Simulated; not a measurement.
## The self-interstitial Si_i (6-fold void) in SiO2 (P3_221) at charge +3

How does the lattice of SiO2 (P3_221) respond to Si_i (6-fold void) at charge +3, and which states lie at the filling edge? The model is a cell of 72 host atoms with 1 Si put in.

Method: plane-wave PAW DFT, PBEsol; relaxation and single points of a defect supercell at fixed charge in a uniform background.

## (1) The starting structure

The cell holds 73 atoms: 25 Si and 48 O. Its edges and angles: a = 9.896 Å, b = 9.896 Å, c = 10.882 Å, α = 90.0°, β = 90.0°, γ = 120.0°. It derives from SiO2 (space group P3_221). Nearest the centre at fractional (0.463, 0.173, 0.405): Si73 at 0.00 Å, O9 at 2.18 Å, Si3 at 2.18 Å, O17 at 2.19 Å, O40 at 2.19 Å, O23 at 2.19 Å, O7 at 2.37 Å, O43 at 2.63 Å. The cell carries charge +3.

As a file:

```xyz
73
Lattice="9.8965 0.0000 0.0000 -4.9482 8.5706 0.0000 0.0000 0.0000 10.8825" Properties=species:S:1:pos:R:3 pbc="T T T"
Si   -1.1635    2.0152    1.8137
Si    1.3106    2.2701    0.0000
Si    2.3270    0.0000    3.6275
O    -1.0939    3.1405    2.9817
O     0.7926    3.6624    4.7954
O     0.3013    1.7677    1.1679
O     1.3802    1.1448    4.2733
O     2.7754    2.5176    0.6458
O     3.2668    0.6229    2.4595
Si   -1.1635    2.0152    7.2550
Si    1.3106    2.2701    5.4412
Si    2.3270    0.0000    9.0687
O    -1.0939    3.1405    8.4229
O     0.7926    3.6624   10.2367
O     0.3013    1.7677    6.6092
O     1.3802    1.1448    9.7145
O     2.7754    2.5176    6.0870
O     3.2668    0.6229    7.9008
Si   -3.6376    6.3005    1.8137
Si   -1.1635    6.5554    0.0000
Si   -0.1471    4.2853    3.6275
O    -3.5680    7.4258    2.9817
O    -1.6815    7.9477    4.7954
O    -2.1728    6.0530    1.1679
O    -1.0939    5.4301    4.2733
O     0.3013    6.8029    0.6458
O     0.7926    4.9082    2.4595
Si   -3.6376    6.3005    7.2550
Si   -1.1635    6.5554    5.4412
Si   -0.1471    4.2853    9.0687
O    -3.5680    7.4258    8.4229
O    -1.6815    7.9477   10.2367
O    -2.1728    6.0530    6.6092
O    -1.0939    5.4301    9.7145
O     0.3013    6.8029    6.0870
O     0.7926    4.9082    7.9008
Si    3.7848    2.0152    1.8137
Si    6.2589    2.2701    0.0000
Si    7.2752    0.0000    3.6275
O     3.8543    3.1405    2.9817
O     5.7409    3.6624    4.7954
O     5.2495    1.7677    1.1679
O     6.3284    1.1448    4.2733
O     7.7236    2.5176    0.6458
O     8.2150    0.6229    2.4595
Si    3.7848    2.0152    7.2550
Si    6.2589    2.2701    5.4412
Si    7.2752    0.0000    9.0687
O     3.8543    3.1405    8.4229
O     5.7409    3.6624   10.2367
O     5.2495    1.7677    6.6092
O     6.3284    1.1448    9.7145
O     7.7236    2.5176    6.0870
O     8.2150    0.6229    7.9008
Si    1.3106    6.3005    1.8137
Si    3.7848    6.5554    0.0000
Si    4.8011    4.2853    3.6275
O     1.3802    7.4258    2.9817
O     3.2668    7.9477    4.7954
O     2.7754    6.0530    1.1679
O     3.8543    5.4301    4.2733
O     5.2495    6.8029    0.6458
O     5.7409    4.9082    2.4595
Si    1.3106    6.3005    7.2550
Si    3.7848    6.5554    5.4412
Si    4.8011    4.2853    9.0687
O     1.3802    7.4258    8.4229
O     3.2668    7.9477   10.2367
O     2.7754    6.0530    6.6092
O     3.8543    5.4301    9.7145
O     5.2495    6.8029    6.0870
O     5.7409    4.9082    7.9008
Si    3.7237    1.4855    4.4089
```

Screening for the image-charge correction: ε∞ = (2.49, 2.49, 2.52), ε0 = (4.63, 4.63, 4.85), from a response run on this crystal (DFPT, PBEsol) at that run's own cell.

The cell's shortest repeat is 9.9 Å.

Spin is on, and the cell's moment is fixed at 1 μB.

## (2) Geometry, PBEsol

Each atom starts 0.05 Å or so off its site in a random direction. Forces are taken at one point at (¼, ¼, ¼). The cell holds 3 electrons fewer than the neutral one, with a uniform background that keeps it neutral on the whole. The electron count is odd, so at least one spin is unpaired; this run locks the moment at 1 μB.

A first try with fixed occupations did not converge (124 cycles in all, 3.3 min). This run has a Fermi–Dirac width of 0.01 eV.

The input, qp3_M1.relax_smeared/input.yaml:

```yaml
crystal:
  lattice:
    - [4.94823701, 0.0, 0.0]
    - [-2.4741185, 4.28529895, 0.0]
    - [0.0, 0.0, 5.44124108]
  atoms:
    - { symbol: Si, position: [0.0, 0.47026278, 0.33333333] }
    - { symbol: Si, position: [0.52973722, 0.52973722, 0.0] }
    - { symbol: Si, position: [0.47026278, 0.0, 0.66666667] }
    - { symbol: O, position: [0.14535761, 0.73286517, 0.54798097] }
    - { symbol: O, position: [0.58750755, 0.85464239, 0.8813143] }
    - { symbol: O, position: [0.26713483, 0.41249245, 0.21464764] }
    - { symbol: O, position: [0.41249245, 0.26713483, 0.78535236] }
    - { symbol: O, position: [0.85464239, 0.58750755, 0.1186857] }
    - { symbol: O, position: [0.73286517, 0.14535761, 0.45201903] }
  supercell: [2, 2, 2]
  defects:
    - { interstitial: { symbol: Si, position: [0.462931, 0.173328, 0.405135] } }
total_charge: 3
basis:
  ecutwfc: 420
  xc_grid: 2
hamiltonian:
  xc: pbesol
  pseudopotentials: { kind: paw, paw: { folder: soft_1 }, xc_functional: pbe }
kpoints:
  mp_grid: { grid: [1, 1, 1], shift: [0.25, 0.25, 0.25] }
magnetization:
  spin_polarized: true
  initial_magnetization: 1
  spin_locking: { lock_magnetization: hard }
scf:
  occupations: { method: fermi_dirac, width: 0.01 }
  max_iter: 100
output:
  forces: true
  charged_corrections: { epsilon: [2.49, 2.49, 2.52], static_epsilon: [4.63, 4.63, 4.85] }
relax:
  f_tol: 0.02
  max_steps: 80
  random_displacement: { amplitude: 0.05, seed: 8658 }
checkpoint:
  write: "../qp3_M1.relax_smeared.run"
  compress: false
  write_wavefunctions: true
  write_every: 100000
```

Command:

```sh
$ dft run input.yaml --threads 4 --pin off --max-ram 7536MiB --backend cpu --events-out ev --progress --plain --runs-dir out
```

Numbers of over 12 decimals in the logs are rounded to 6 here.

What it wrote:

```text
[... repeated set-up lines and file paths are left out, and long positions are rounded to six places ...]
Engine: dft, x86_64-unknown-linux-gnu
Pseudopotentials: kind: paw
Pseudopotential: Si, paw, valence charge 4, recommended cutoff 420 eV (normal), soft_1/Si.paw
Pseudopotential: O, paw, valence charge 6, recommended cutoff 420 eV (normal), soft_1/O.paw
Functional definition: PBEsol
  exchange = pbesol_x
  correlation = pbesol_c
Crystal: 73 atoms, lattice volume = 923.038 Å³
Basis set: ecut = 420 eV, 18049 PW (Γ), exchange–correlation on 144×144×150 points (8 copies of the dense FFT grid, shifted against one another)
Bands: 266, of which v1, the nominal top of the filled ones, is band 193 counted from 1 (192 counted from 0)
Symmetry: 1 space group operations
k-points: 1
Non-local potential: Si, projectors of the file, l = 0: 2, l = 1: 2, l = 2: 1
Non-local potential: O, projectors of the file, l = 0: 2, l = 1: 2, l = 2: 1
PAW form: soft (Blöchl's): semilocal exchange-correlation on the pseudo side does not see the compensation charge
PAW frozen core: Si, regenerated for the run's functional, and the local potential with it (the file was generated under x = pbe(κ = 0.804, μ = 0.219515), c = pbe(β = 0.066725))
PAW frozen core: O, regenerated for the run's functional, and the local potential with it (the file was generated under x = pbe(κ = 0.804, μ = 0.219515), c = pbe(β = 0.066725))
PAW one-centre angular grid: Si, 110 points (default); XC on 64 Gauss nodes
PAW one-centre angular grid: O, 110 points (default); XC on 64 Gauss nodes
Initial density: superposition of atomic densities (chi_scale 0.1, normalization cell, long waves kept (reshape's long-wave potential 0.31 eV rms))
Starting moments: Σ|m| = 1 μB on 73 of 73 sites
Initial wavefunctions: pseudopotential atomic-orbital guess
Functional: x = pbesol(κ = 0.804, μ = 0.123457), c = pbesol(β = 0.046)
SCF iter   1: F=—  HF=-42590.042846 eV  |F-HF|=—  |Δ(HF+E_count)|=         —  Δρ=6.83e-2 (↑6.75e-2 ↓6.83e-2)  dr2=1.58e2  dr2_m=1.23e-1  M=1.000 μB ∫|m|=1.040 μB  β_m=0.30  ethr=3.10e-3  ⟨swp⟩=6.0  Hψ=2380  notcnv=0  defer=110
preconditioner: auto → Resta (q_TF=auto, 2.358 Å⁻¹)  ε∞=2.8  [insulator: Δε(μ)=1.380 eV  Ē_g=17.645 eV  σ=0.010 eV  W_gap=1.00  n_scr=212 (ndim 8)  ℏωp=24.0 eV  f_vac=0.005  D(μ)=0.00/eV (n_scr^D=0)  ε∞_Penn≈2.8]
spin=Collinear: Resta preconditioning applied to the charge; magnetization (m = ρ↑ − ρ↓) channel mixes plain (no charge-response kernel on spin).
SCF iter   2: F=—  HF=-42553.142879 eV  |F-HF|=—  |Δ(HF+E_count)|=    3.69e1  Δρ=3.20e-2 (↑3.00e-2 ↓3.20e-2)  dr2=3.29e1  dr2_m=3.65e-1  M=1.000 μB ∫|m|=1.049 μB  β_m=0.40  ethr=3.10e-3  ⟨swp⟩=3.0  Hψ=1012  notcnv=0  defer=139
SCF iter   3: F=—  HF=-42546.583024 eV  |F-HF|=—  |Δ(HF+E_count)|=    6.56e0  Δρ=1.95e-2 (↑1.46e-2 ↓1.95e-2)  dr2=7.27e0  dr2_m=2.18e-1  M=1.000 μB ∫|m|=1.109 μB  β_m=0.43  ethr=3.10e-3  ⟨swp⟩=3.0  Hψ=972  notcnv=0  defer=138
SCF iter   4: F=—  HF=-42545.512985 eV  |F-HF|=—  |Δ(HF+E_count)|=    1.07e0  Δρ=1.08e-2 (↑8.38e-3 ↓1.08e-2)  dr2=2.59e0  dr2_m=8.78e-2  M=1.000 μB ∫|m|=1.096 μB  β_m=0.54  ethr=1.89e-3  ⟨swp⟩=3.0  Hψ=706  notcnv=0  defer=138
SCF iter   5: F=—  HF=-42545.556938 eV  |F-HF|=—  |Δ(HF+E_count)|=   4.40e-2  Δρ=9.76e-3 (↑4.36e-3 ↓9.76e-3)  dr2=1.88e0  dr2_m=1.31e-1  M=1.000 μB ∫|m|=1.130 μB  β_m=0.50  ethr=6.73e-4  ⟨swp⟩=3.5  Hψ=774  notcnv=0  defer=138
SCF iter   6: F=—  HF=-42545.719268 eV  |F-HF|=—  |Δ(HF+E_count)|=   1.62e-1  Δρ=1.40e-2 (↑1.79e-3 ↓1.40e-2)  dr2=3.13e0  dr2_m=3.60e-1  M=1.000 μB ∫|m|=1.162 μB  β_m=0.46  ethr=4.88e-4  ⟨swp⟩=3.5  Hψ=639  notcnv=0  defer=138
SCF iter   7: F=—  HF=-42545.490315 eV  |F-HF|=—  |Δ(HF+E_count)|=   2.29e-1  Δρ=7.71e-3 (↑8.69e-4 ↓7.71e-3)  dr2=1.06e0  dr2_m=1.22e-1  M=1.000 μB ∫|m|=1.128 μB  β_m=0.45  ethr=4.88e-4  ⟨swp⟩=2.5  Hψ=430  notcnv=0  defer=138
SCF iter   8: F=—  HF=-42545.461738 eV  |F-HF|=—  |Δ(HF+E_count)|=   2.86e-2  Δρ=4.30e-3 (↑8.36e-4 ↓4.30e-3)  dr2=3.46e-1  dr2_m=3.43e-2  M=1.000 μB ∫|m|=1.102 μB  β_m=0.40  ethr=2.74e-4  ⟨swp⟩=1.0  Hψ=612  notcnv=0  defer=138
SCF iter   9: F=—  HF=-42545.460995 eV  |F-HF|=—  |Δ(HF+E_count)|=   7.43e-4  Δρ=6.93e-3 (↑6.20e-4 ↓6.93e-3)  dr2=8.29e-1  dr2_m=1.03e-1  M=1.000 μB ∫|m|=1.118 μB  β_m=0.69  ethr=8.98e-5  ⟨swp⟩=3.0  Hψ=400  notcnv=0  defer=138  recentre
SCF iter  10: F=—  HF=-42545.456876 eV  |F-HF|=—  |Δ(HF+E_count)|=   4.12e-3  Δρ=1.85e-3 (↑7.67e-4 ↓1.85e-3)  dr2=6.82e-2  dr2_m=4.21e-3  M=1.000 μB ∫|m|=1.093 μB  β_m=0.56  ethr=8.98e-5  ⟨swp⟩=3.0  Hψ=418  notcnv=0  defer=138
SCF iter  11: F=—  HF=-42545.454555 eV  |F-HF|=—  |Δ(HF+E_count)|=   2.32e-3  Δρ=1.38e-3 (↑2.91e-4 ↓1.38e-3)  dr2=3.40e-2  dr2_m=4.01e-3  M=1.000 μB ∫|m|=1.094 μB  β_m=0.63  ethr=1.77e-5  ⟨swp⟩=3.0  Hψ=704  notcnv=0  defer=138
SCF iter  12: F=—  HF=-42545.454746 eV  |F-HF|=—  |Δ(HF+E_count)|=   1.91e-4  Δρ=8.80e-4 (↑1.52e-4 ↓8.80e-4)  dr2=1.24e-2  dr2_m=1.60e-3  M=1.000 μB ∫|m|=1.095 μB  β_m=0.59  ethr=8.82e-6  ⟨swp⟩=3.0  Hψ=400  notcnv=0  defer=138
SCF iter  13: F=—  HF=-42545.454875 eV  |F-HF|=—  |Δ(HF+E_count)|=   1.28e-4  Δρ=2.54e-4 (↑8.79e-5 ↓2.54e-4)  dr2=1.09e-3  dr2_m=1.23e-4  M=1.000 μB ∫|m|=1.094 μB  β_m=0.60  ethr=3.22e-6  ⟨swp⟩=1.0  Hψ=394  notcnv=0  defer=138
SCF iter  14: F=—  HF=-42545.454118 eV  |F-HF|=—  |Δ(HF+E_count)|=   7.56e-4  Δρ=3.48e-4 (↑4.65e-5 ↓3.48e-4)  dr2=1.97e-3  dr2_m=2.50e-4  M=1.000 μB ∫|m|=1.095 μB  β_m=0.60  ethr=2.84e-7  ⟨swp⟩=2.0  Hψ=768  notcnv=0  defer=138
SCF iter  15: F=—  HF=-42545.454102 eV  |F-HF|=—  |Δ(HF+E_count)|=   1.62e-5  Δρ=9.78e-5 (↑2.29e-5 ↓9.78e-5)  dr2=1.70e-4  dr2_m=1.78e-5  M=1.000 μB ∫|m|=1.095 μB  β_m=0.55  ethr=2.84e-7  ⟨swp⟩=1.5  Hψ=395  notcnv=0  defer=138
SCF iter  16: F=—  HF=-42545.454126 eV  |F-HF|=—  |Δ(HF+E_count)|=   2.37e-5  Δρ=1.62e-4 (↑1.85e-5 ↓1.62e-4)  dr2=4.23e-4  dr2_m=5.04e-5  M=1.000 μB ∫|m|=1.095 μB  β_m=0.37  ethr=4.42e-8  ⟨swp⟩=2.0  Hψ=690  notcnv=0  defer=138  recentre
SCF iter  17: F=—  HF=-42545.454119 eV  |F-HF|=—  |Δ(HF+E_count)|=   7.24e-6  Δρ=1.01e-4 (↑1.09e-5 ↓1.01e-4)  dr2=1.68e-4  dr2_m=2.01e-5  M=1.000 μB ∫|m|=1.095 μB  β_m=0.26  ethr=4.42e-8  ⟨swp⟩=1.5  Hψ=540  notcnv=0  defer=138
SCF iter  18: F=—  HF=-42545.454115 eV  |F-HF|=—  |Δ(HF+E_count)|=   3.11e-6  Δρ=4.76e-5 (↑7.50e-6 ↓4.76e-5)  dr2=3.70e-5  dr2_m=4.49e-6  M=1.000 μB ∫|m|=1.095 μB  β_m=0.39  ethr=4.37e-8  ⟨swp⟩=1.0  Hψ=394  notcnv=0  defer=138
SCF iter  19: F=—  HF=-42545.454116 eV  |F-HF|=—  |Δ(HF+E_count)|=   5.82e-7  Δρ=1.98e-5 (↑3.77e-6 ↓1.98e-5)  dr2=6.06e-6  dr2_m=7.71e-7  M=1.000 μB ∫|m|=1.095 μB  β_m=0.30  ethr=2.60e-9  ⟨swp⟩=2.0  Hψ=1190  notcnv=0
[...]
relax step  16: F+E_penalty+E_count = -42551.72981335 eV  Δ(F+E_penalty+E_count) = -5.403e-4 eV  max|allowed force component| = 4.703e-2 eV/Å  Δτ_max = 0.0088 Å  (5 SCF iters, dr2 threshold 1.98e-6 eV, accepted)
relax step  17: F+E_penalty+E_count = -42551.72975606 eV  Δ(F+E_penalty+E_count) = +5.729e-5 eV  max|allowed force component| = 4.367e-2 eV/Å  Δτ_max = 0.0341 Å  (7 SCF iters, dr2 threshold 5.20e-7 eV, rejected (line search))
relax step  18: F+E_penalty+E_count = -42551.72981357 eV  Δ(F+E_penalty+E_count) = -2.171e-7 eV  max|allowed force component| = 4.693e-2 eV/Å  Δτ_max = 0.0000 Å  (8 SCF iters, accepted)
relax step  19: F+E_penalty+E_count = -42551.72973966 eV  Δ(F+E_penalty+E_count) = +7.391e-5 eV  max|allowed force component| = 4.401e-2 eV/Å  Δτ_max = 0.0350 Å  (7 SCF iters, dr2 threshold 5.18e-7 eV, rejected (line search))
relax step  20: F+E_penalty+E_count = -42551.73037494 eV  Δ(F+E_penalty+E_count) = -5.614e-4 eV  max|allowed force component| = 2.245e-2 eV/Å  Δτ_max = 0.0162 Å  (8 SCF iters, accepted)
SCF iter   1: F=—  HF=-42551.732589 eV  |F-HF|=—  |Δ(HF+E_count)|=         —  Δρ=3.55e-4 (↑3.50e-4 ↓3.55e-4)  dr2=3.64e-3  dr2_m=5.79e-5  M=1.000 μB ∫|m|=1.046 μB  β_m=0.30  ethr=9.09e-6  ⟨swp⟩=6.5  Hψ=1679  notcnv=0  defer=138
SCF iter   2: F=—  HF=-42551.731918 eV  |F-HF|=—  |Δ(HF+E_count)|=   6.71e-4  Δρ=2.39e-4 (↑2.35e-4 ↓2.39e-4)  dr2=1.58e-3  dr2_m=2.82e-5  M=1.000 μB ∫|m|=1.046 μB  β_m=0.56  ethr=9.46e-7  ⟨swp⟩=1.0  Hψ=612  notcnv=0  defer=138
SCF iter   3: F=—  HF=-42551.731467 eV  |F-HF|=—  |Δ(HF+E_count)|=   4.51e-4  Δρ=6.46e-5 (↑6.12e-5 ↓6.46e-5)  dr2=1.20e-4  dr2_m=1.46e-6  M=1.000 μB ∫|m|=1.046 μB  β_m=0.56  ethr=4.11e-7  ⟨swp⟩=2.0  Hψ=782  notcnv=0  defer=138
SCF iter   4: F=—  HF=-42551.731453 eV  |F-HF|=—  |Δ(HF+E_count)|=   1.46e-5  Δρ=2.00e-5 (↑1.97e-5 ↓2.00e-5)  dr2=9.07e-6  dr2_m=1.55e-7  M=1.000 μB ∫|m|=1.046 μB  β_m=0.69  ethr=3.11e-8  ⟨swp⟩=2.0  Hψ=757  notcnv=0  defer=138
SCF iter   5: F=—  HF=-42551.730452 eV  |F-HF|=—  |Δ(HF+E_count)|=   1.00e-3  Δρ=6.92e-6 (↑6.92e-6 ↓6.67e-6)  dr2=1.37e-6  dr2_m=2.57e-8  M=1.000 μB ∫|m|=1.046 μB  β_m=0.68  ethr=2.36e-9  ⟨swp⟩=2.0  Hψ=776  notcnv=0  defer=138
SCF iter   6: F=—  HF=-42551.730452 eV  |F-HF|=—  |Δ(HF+E_count)|=   2.94e-7  Δρ=2.50e-6 (↑2.50e-6 ↓2.28e-6)  dr2=1.68e-7  dr2_m=3.38e-9  M=1.000 μB ∫|m|=1.046 μB  β_m=0.77  ethr=3.56e-10  ⟨swp⟩=2.5  Hψ=738  notcnv=0  defer=138
SCF iter   7: F=-42551.730452 eV  HF=-42551.730452 eV  |F-HF|=1.81e-9  |Δ(HF+E_count)|=   9.39e-8  Δρ=8.91e-7 (↑8.58e-7 ↓8.91e-7)  dr2=2.42e-8  dr2_m=1.46e-10  M=1.000 μB ∫|m|=1.046 μB  ethr=2.60e-11  ⟨swp⟩=4.0  Hψ=1564  notcnv=0
SCF 21 converged in 7 iterations: F = -42551.730452 eV  dr2 = 2.42e-8
relax step  21: F+E_penalty+E_count = -42551.73045216 eV  Δ(F+E_penalty+E_count) = -7.722e-5 eV  max|allowed force component| = 1.454e-2 eV/Å  Δτ_max = 0.0156 Å  (7 SCF iters, accepted)
NSCF: frozen V_eff on 1 k-points
the band table was solved once a step of the walk had ended and its energy, with any forces and stress, was formed, with the checks that follow a solve (2529 applications of the Hamiltonian). They found nothing against the state; [...]
SCF converged after 7 iterations
Stability checked in part: among states of this total moment the steps that led to this state did not find it unstable. No probe was made; neither looks for a lower state of another moment (fixed_total_moment; see scf.lower_state_search)
Magnetization: 1.0000 μB (193.0000 up, 192.0000 down)
Absolute magnetization: 1.0461 μB (∫|ρ↑−ρ↓|, with the PAW one-centre terms)
Spin contamination: 0.0019 ħ² per cell (⟨S²⟩ above its minimum at these occupations)
Per-site moments (μB) at R_I (Å): [(3.0275045403819685e-5, 0.665652), (5.014495264164247e-5, 0.664049), (-0.000282996, 0.642170), [... 70 left out ...]
Free energy (F): -42551.730452 eV
Harris-Foulkes:  -42551.730452 eV  (|F-HF|=1.81e-9)
Internal energy: -42551.730452 eV  (E = F + TS)
E sigma→0 (E₀):  -42551.730452 eV
Fermi energy:    4.712685 (↑ 6.096156, ↓ 3.980996) eV
--- Per-component energies (eV) ---
  E_band       = -1684.329716
  E_kinetic    = 9289.843517
  E_local      = -23432.651516  (includes V_loc(G=0)·N_el)
  E_nonlocal   = 3071.330063
  E_hartree    = 8556.267985
  E_xc         = -4788.003161
  E_vxc        = -5545.565150  (∫ρ·V_xc dr)
  E_paw        = -20026.051779  (= ΣΔE_a)
  E_vpaw       = -2179.861354  (= ΣTr[D̂ρ^β])
  E_aug_tail   = 0.039758  (compensation charges beyond the density's cutoff)
  E_ewald      = -15224.988156
  E_core_change = 2.482837  (= ΣΔE_core)
  E_smearing   = -0.000000  (= −TS)
  E_closure    = -0.000000  (closes the sum)
  E_deformation_potential = 35.819669  (in the stress; not in F)
  Σ components = -42551.730452   (vs F -42551.730452, Δ=0.00e0)
--- Forces (eV/Å), atoms counted from 1 ---
  atom   1  Si     0.00509107     0.00130738     0.00430448
  atom   2  Si     0.00319379     0.00996844    -0.00236032
  atom   3  Si    -0.01144822    -0.00577752     0.01289005
  [... 3 atoms left out ...]
  atom   7  O      0.00915460     0.00180297    -0.01010878
  [... 1 atom left out ...]
  atom   9  O     -0.00697856    -0.00748628    -0.00345830
  [... 7 atoms left out ...]
  atom  17  O     -0.00176159     0.00397819     0.00480656
  [... 5 atoms left out ...]
  atom  23  O     -0.00795134     0.01047890    -0.01071141
  [... 13 atoms left out ...]
  atom  37  Si    -0.00457250     0.01233123    -0.00322494
  [... 2 atoms left out ...]
  atom  40  O     -0.00164905    -0.00597234     0.00771173
  [... 2 atoms left out ...]
  atom  43  O      0.00188500     0.00066415    -0.00635141
  [... 7 atoms left out ...]
  atom  51  O      0.00101970    -0.00487502     0.00364203
  [... 21 atoms left out ...]
  atom  73  Si    -0.00683779    -0.00245235     0.01118426
  max |Σ_I F_I| component: 1.50e-5 eV/Å
--- Charged-cell corrections in eV (Makov–Payne, q = +3.000 e, ε = [4.630, 4.630, 4.850]) ---
  F (periodic)     = -42551.730452  (uncorrected; the corrections below are reported, never added to it)
  E_corr1          = +4.019862  (monopole, q²α_M/2ε̄L, of the cell on which ε is isotropic)
  F Makov-Payne    = -42547.710590  (F + E_corr1; no measured alignment; for a localised charge, not one spread in a band: unchecked)
  no potential alignment in this run, which stands beside a crystal: run the host's input off dft write-host-input, and read the two finished runs by dft place-levels (neither reads a slab, a wire or a sheet, whose cell leaves a vacuum)
--- Band table (eV) ---
  k-point 0 ↑: bands = ["-18.5407", "-17.6767", "-17.2375", "-16.6688", [... 258 left out ...] "14.0726", "14.0984", "14.1466", "14.2139"]
  k-point 0 ↓: bands = ["-18.4641", "-17.5888", "-17.1659", "-16.6280", [... 258 left out ...] "14.0810", "14.1154", "14.1613", "14.2269"]
--- Relaxed structure (21 steps of the walk, 18 accepted, 0 SCFs on fresh bases) ---
  F+E_penalty+E_count = -42551.73045216 eV   max|allowed force component| = 1.454e-2 eV/Å
  atoms:
    - { symbol: Si, position: [-0.008055, 0.245722, 0.165854] }
    - { symbol: Si, position: [0.254840, 0.270737, 0.005619] }
    - { symbol: Si, position: [0.216680, -0.010400, 0.333006] }
    [... 3 atoms left out ...]
    - { symbol: O, position: [0.197227, 0.124428, 0.393875] }
    [... 1 atom left out ...]
    - { symbol: O, position: [0.393285, 0.081635, 0.251838] }
    [... 7 atoms left out ...]
    - { symbol: O, position: [0.427434, 0.285407, 0.550840] }
    [... 5 atoms left out ...]
    - { symbol: O, position: [0.320516, 0.940053, 0.433189] }
    [... 13 atoms left out ...]
    - { symbol: Si, position: [0.508132, 0.245975, 0.160330] }
    [... 2 atoms left out ...]
    - { symbol: O, position: [0.589866, 0.341849, 0.290222] }
    [... 2 atoms left out ...]
    - { symbol: O, position: [0.671715, 0.119955, 0.399525] }
    [... 7 atoms left out ...]
    - { symbol: O, position: [0.638481, 0.216556, 0.612212] }
    [... 21 atoms left out ...]
    - { symbol: Si, position: [0.500139, 0.126422, 0.394937] }
```

Run time: 9 min. Hardware: 4 threads of Intel Xeon Platinum 8259CL at 2.50GHz (Skylake/Cascade Lake), shared host; peak memory 2.8 GiB; 34 min of CPU time.

(Continued in part 2 of 2.)

[Logs are printed without paths, hosts, clocks, repeated set-up lines and the standing remarks that a program may print on its own settings, such as how far it seeks lower states.]

[Hosts, paths, dates, database ids (printed as entryN), source tags and the programs' standing remarks are cut or masked in the printed files.]

[A defect's name tells the site on which it was built; relaxed atoms can leave that site.]

[For some hosts the program warned that the k-mesh of the response run may be too coarse for force constants and the static dielectric constant; such warnings are not shown here.]
